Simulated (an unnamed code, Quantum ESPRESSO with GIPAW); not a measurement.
**Solid-state NMR of CH2O3 by GIPAW**

The task is to compute the NMR parameters of CH2O3 site by site.

Main program and level: Quantum ESPRESSO with GIPAW 8.0dev (patched build); DFT, PBEsol, plane-wave PAW (pslibrary 1.0.0 recipes), scalar-relativistic, GIPAW; a patched development version of the program.

Report form: the programs' logs are mostly left out.

**1. The starting structure**

The structure is orthorhombic, space group Cmcm (No. 63). The conventional cell has a = 5.865 Å, b = 6.280 Å, c = 6.550 Å, α = 90.00°, β = 90.00°, γ = 90.00°. Nearest to O lie 1 H at 1.04 Å and 1 C at 1.30 Å. O has 1 C at 1.27 Å nearest. Nearest to C lie 3 O at 1.27 to 1.30 Å. H has 1 O at 1.04 Å nearest. Farther neighbours and most contacts between anions are not listed.

The cell is a computed entry of the Materials Project; it need not be the form that is stable at ambient conditions.

This structure had its atoms relaxed beforehand (DFT, PBEsol, plane-wave PAW (pslibrary 1.0.0 recipes), Quantum ESPRESSO with GIPAW), starting from the database entry, since shieldings follow bond lengths closely.

**2. The SCF step**

The shielding is a linear response of the occupied states, which this run provides. It is converged far beyond what an energy needs, since the response uses the wavefunctions themselves. No empty states are asked for: the response is solved without them. The mesh has a spacing of 0.37 Å⁻¹ at most. The PAW files were made with ld1.x from the pslibrary 1.0.0 recipes, with GIPAW reconstruction switched on.

scf.in reads:

```
&control
  calculation = 'scf'
  prefix = 'x'
  outdir = './tmp/'
  pseudo_dir = './'
/
&system
  ibrav = 0
  nat = 12
  ntyp = 3
  ecutwfc = 55
  ecutrho = 330
  nbnd = 24
/
&electrons
  conv_thr = 1.0d-10
  mixing_beta = 0.7
  electron_maxstep = 100
/
ATOMIC_SPECIES
  O 15.999 O.pbesol-n-kjpaw_psl.1.0.0-gipaw.UPF
  C 12.011 C.pbesol-n-kjpaw_psl.1.0.0-gipaw.UPF
  H 1.008 H.pbesol-kjpaw_psl.1.0.0-gipaw.UPF
CELL_PARAMETERS angstrom
  2.93265474 -3.13985607 0.00000000
  2.93265474 3.13985607 0.00000000
  0.00000000 0.00000000 6.55009852
ATOMIC_POSITIONS crystal
  O 0.76344053 0.23655947 0.58377904
  O 0.76344053 0.23655947 0.91622096
  O 0.23655947 0.76344053 0.08377904
  O 0.23655947 0.76344053 0.41622096
  O 0.44850103 0.55149897 0.75000000
  O 0.55149897 0.44850103 0.25000000
  C 0.65041725 0.34958275 0.75000000
  C 0.34958275 0.65041725 0.25000000
  H 0.66999978 0.33000022 0.45347429
  H 0.66999978 0.33000022 0.04652571
  H 0.33000022 0.66999978 0.95347429
  H 0.33000022 0.66999978 0.54652571
K_POINTS automatic
  4 4 3 0 0 0
```

Launch:

```console
$ mpirun -np 4 pw.x -nk 4 -in scf.in > scf.out
```

It converged in 33 cycles to an estimated accuracy of 7e-11 Ry, on 14 irreducible k-points.

**3. Magnetic response**

The job finds the current that a weak uniform field induces (applied as a long wave, q_gipaw) and the field that this current makes at each nucleus. On atoms with p or d valence electrons much of the paramagnetic part arises close to the nucleus, where the PAW partial waves rebuild the true states. pawproj makes the reconstruction use the PAW data sets' own projectors.

nmr.in reads:

```
&inputgipaw
  job = 'nmr'
  prefix = 'x'
  tmp_dir = './tmp/'
  restart_mode = 'from_scratch'
  verbosity = 'low'
  q_gipaw = 0.01
  spline_ps = .true.
  conv_threshold = 1.0d-11
  use_nmr_macroscopic_shape = .false.
  pawproj(1) = .true.
  pawproj(2) = .true.
  pawproj(3) = .true.
/
```

Launch:

```console
$ mpirun -np 4 gipaw.x -in nmr.in > nmr.out
```

The f-sum rule is met to 0.0031 of 45.9 (0.007 %). Converged shieldings require that this miss be small, but a small miss does not prove them.

From the symmetric part of each tensor, with principal values σ11 ≤ σ22 ≤ σ33: σ_iso is their mean, the span is σ33 − σ11 and the skew 3(σ_iso − σ22)/span. (gipaw.x prints an anisotropy in another convention.)

```csv
site,atom no.,atoms in cell,σ_iso (ppm),span (ppm),skew
O(1),1,4,105.7,179.8,-0.74
O(2),5,2,60.3,220.7,0.12
C,7,2,0.3,96.4,0.19
H,9,4,9.24,30.25,0.82
```

The macroscopic shape term is switched off. For a spherical sample the valence susceptibility of this run would add about 6 ppm to every site, a rough estimate, since the susceptibility converges slowly and lacks part of the PAW terms. Differences within the crystal don't depend on it, but shieldings of different compounds can't be compared to better than a few ppm without it.

In this run the largest span is that of O(2) (site symmetry m2m), with principal values -45.6, 51.4 and 175.1 ppm. On O(2) the middle shielded direction lies along its short bond to C.

**4. Electric field gradients**

2H and 17O have a quadrupole moment, which couples to the field gradient and broadens the lines. The gradient is a property of the ground-state density and needs no response; it is taken from a second code that counts the whole PAW charge. C_Q = eQV_zz/h, with Q = 0.00285783 barn for 2H, -0.02558 barn for 17O.

This step: DFT, PBEsol, plane-wave PAW, default files (PAW set soft_2), scalar-relativistic, field gradients (unnamed code), on the same atoms.

input.yaml reads:

```yaml
crystal:
  lattice:
    - [2.93265474, -3.13985607, 0.0]
    - [2.93265474, 3.13985607, 0.0]
    - [0.0, 0.0, 6.55009852]
  atoms:
    - { symbol: O, position: [0.7634405336, 0.2365594664, 0.5837790391] }
    - { symbol: O, position: [0.7634405336, 0.2365594664, 0.9162209609] }
    - { symbol: O, position: [0.2365594664, 0.7634405336, 0.0837790391] }
    - { symbol: O, position: [0.2365594664, 0.7634405336, 0.4162209609] }
    - { symbol: O, position: [0.4485010326, 0.5514989674, 0.75] }
    - { symbol: O, position: [0.5514989674, 0.4485010326, 0.25] }
    - { symbol: C, position: [0.6504172524, 0.3495827476, 0.75] }
    - { symbol: C, position: [0.3495827476, 0.6504172524, 0.25] }
    - { symbol: H, position: [0.669999782, 0.330000218, 0.4534742943] }
    - { symbol: H, position: [0.669999782, 0.330000218, 0.0465257057] }
    - { symbol: H, position: [0.330000218, 0.669999782, 0.9534742943] }
    - { symbol: H, position: [0.330000218, 0.669999782, 0.5465257057] }
kpoints:
  mp_grid: { grid: [4, 4, 3] }
scf:
  occupations: { method: fixed }
hamiltonian:
  xc: pbesol
  pseudopotentials: { kind: paw, frozen_core: stored }
output:
  forces: false
  stress: false
  efg: { quadrupole_moments_barn: { O: -0.02558, H: 0.00285783 } }
  write_density: true
  write_potential: true
  elf: true
  volumetric_format: npy
```

Launch:

```console
$ dft run input.yaml --threads 4 --pin off --max-ram 8192MiB --backend cpu --events-out ev --progress --plain --runs-dir out
```

The job ended after 2.3 s (4 threads; peak memory 0.41 GiB).

Among nuclei of half-integer spin the second-order effect is largest for 17O on O(1) (spin 5/2, C_Q -8.27 MHz): at 9.4 T it moves the centre of gravity of the MAS line by -141 ppm from δ_iso, and by a quarter of that at twice the field, by δ_Q = −(3/40)(C_Q/ν0)²(1 + η²/3)[I(I+1) − 3/4]/[I²(2I−1)²] × 10⁶ ppm with ν0 = 54.3 MHz.

**5. Sites, surroundings and shifts**

Spectra are read against a reference compound, and shifts rise as shieldings fall. A slope other than one corrects for the functional's tendency to overstate or understate differences of shielding. For ¹H and ⁷Li, with little paramagnetic shielding, slope and scatter come mostly from geometry, vibration and the shape term.

Reference lines, from the same functional and files: 13C: δ = (162.2 − σ), zero at TMS, fitted to 6 measured values, from C, KHCO3, Li2CO3, MgCO3, Na2CO3 and SiC, with a scatter of 0.77 ppm r.m.s., on σ without the shape term; 1H: δ = (29.71 − σ) / 1.204, zero at TMS, fitted to 11 measured values, from Ca(BH4)2, Ca(OH)2, CsH2PO4, LiBH4, LiH, MgH2, NaH, NaOH and NH4H2PO4, with a scatter of 0.61 ppm r.m.s., with σ taken with the shape term of a sphere (6.1 ppm here). Kinds of site that fitted badly were split off after the misses were seen, so the scatter is that of the points kept.

Covalently bonded atoms count as neighbours within 1.18 times the sum of their radii. Otherwise a cation's neighbours lie within 1.2 times its shortest bond (1.3 for large cations, each anion's radius taken off where they differ), and an anion's are the cations that count it.

```csv
site,atom no.,atoms in cell,surroundings,bonds (Å),δ_iso (ppm),C_Q (MHz),η_Q
O(1),1,4,hydroxyl,1.04 to 1.30,-,-8.27,0.16
O(2),5,2,bound to C,1.268,-,-7.12,0.48
C,7,2,CO3,1.27 to 1.30,161.9,-,-
H,9,4,"bound to O, H bond to O at 1.53 Å",1.036,11.92,0.134,0.20
```

By surroundings the O shieldings are 1-coordinate: 60.3; hydroxyl: 105.7 ppm.

Simulated spectrum: 13C static powder, 18.8 T (201.3 MHz), lines broadened by 1.9 ppm; rigid lattice, with dipolar and J couplings left out.

δ (ppm), intensity and a bar:
```
    218.6       0.00 
    214.9       0.00 
    211.2       0.00 
    207.4       0.12 ####
    204.0       0.37 ###########
    200.3       0.39 ############
    196.6       0.41 ############
    193.2       0.43 #############
    189.5       0.45 ##############
    185.8       0.48 ##############
    182.4       0.51 ###############
    178.7       0.55 #################
    174.9       0.62 ###################
    171.2       0.74 ######################
    168.1       1.00 ##############################
    167.8       0.99 ##############################
    164.1       0.69 #####################
    160.4       0.59 ##################
    157.0       0.53 ################
    153.3       0.49 ###############
    149.6       0.45 ##############
    146.2       0.43 #############
    142.5       0.41 ############
    138.7       0.39 ############
    135.0       0.37 ###########
    131.6       0.36 ###########
    127.9       0.35 ##########
    124.2       0.34 ##########
    120.8       0.33 ##########
    117.1       0.32 ##########
    113.4       0.30 #########
    110.0       0.07 ##
    106.2       0.00 
    102.5       0.00 
     99.1       0.00
```

Most prominent maxima (ppm: height): 168.1: 1.00.

Simulated spectrum, 1H MAS at 25 kHz, 7.05 T (300.2 MHz), lines broadened by 0.5 ppm; rigid lattice, with dipolar and J couplings left out: a single narrow line at 11.92 ppm.

**6. Result**

Each row names what was changed: the structure as given shows what the relaxation did; another mesh tests the sampling of the zone; another functional shows how far the paramagnetic term hangs on the exchange-correlation form; another cutoff tests the basis.

Changes of σ_iso (ppm) against the run above (PBEsol, cutoffs 55 and 330 Ry, mesh 4×4×3).

```csv
run,f-sum miss,O(1),O(2),C,H
structure as given,0.0028,+8.1,-2.0,+1.3,+1.54
mesh 5×5×3,0.0031,-0.0,-0.0,+0.0,-0.00
LDA,0.0029,-6.9,-6.4,-5.2,-0.31
cutoffs 45 and 330 Ry (coarse on purpose),0.012,-0.4,-0.4,+0.2,-0.04
```

The largest move is +8.1 ppm, on O(1), from structure as given.

**7. Summary of results**

| Quantity | Value |
| --- | --- |
| 13C shift | 161.9 ppm |
| 1H shift | 11.92 ppm |
| 2H size of C_Q | 0.134 MHz |
| 17O shielding without shape term | 60.3, 105.7 ppm |
| 17O size of C_Q | 7.12, 8.27 MHz |

In words: 13C has one site (CO3), with isotropic shift 161.9 ppm. 1H has one site (bound to O, H bond to O at 1.53 Å), with isotropic shift 11.92 ppm. Going to mesh 5×5×3 changes no isotropic shielding by more than 0.0096 ppm, so the main run is converged in that respect. A higher cutoff was not carried through on these files. The run with cutoffs 45 and 330 Ry is off by 0.21 ppm on C, and by 0.45 ppm at most. The largest change with the functional is 6.9 ppm in absolute shielding; part of that drops out once each functional has its own reference line. Hydrogen's values are less sure: spans of ¹H carry errors of some ppm on PAW files, the bulk susceptibility matters on its narrow scale, and it is treated as a fixed classical nucleus at 0 K. In PBE checks against another PAW code, field gradients made this way came out (cores as stored) 4 to 9 % larger on O (three silicas and corundum) and 6 % smaller on Al (corundum alone). This build of gipaw.x prints that it is not audited and that its numbers are no references by themselves. It also reports spline_ps as false although the input sets it; why was not traced. The field gradients use PAW files made for PBE. pw.x warned of eigenvalues not converged in some cycles of 1 ground-state run, which then met the threshold.

[Logs are printed without paths, hosts, clocks, repeated set-up lines and the standing remarks that a program may print on its own settings, such as how far it seeks lower states.]

[Hosts, paths, dates, database ids (printed as entryN), source tags and the programs' standing remarks are cut or masked in the printed files.]

[Where no reference line passes its bar on scatter, no shift is given, so a measured shift of this compound may stand uncompared.]
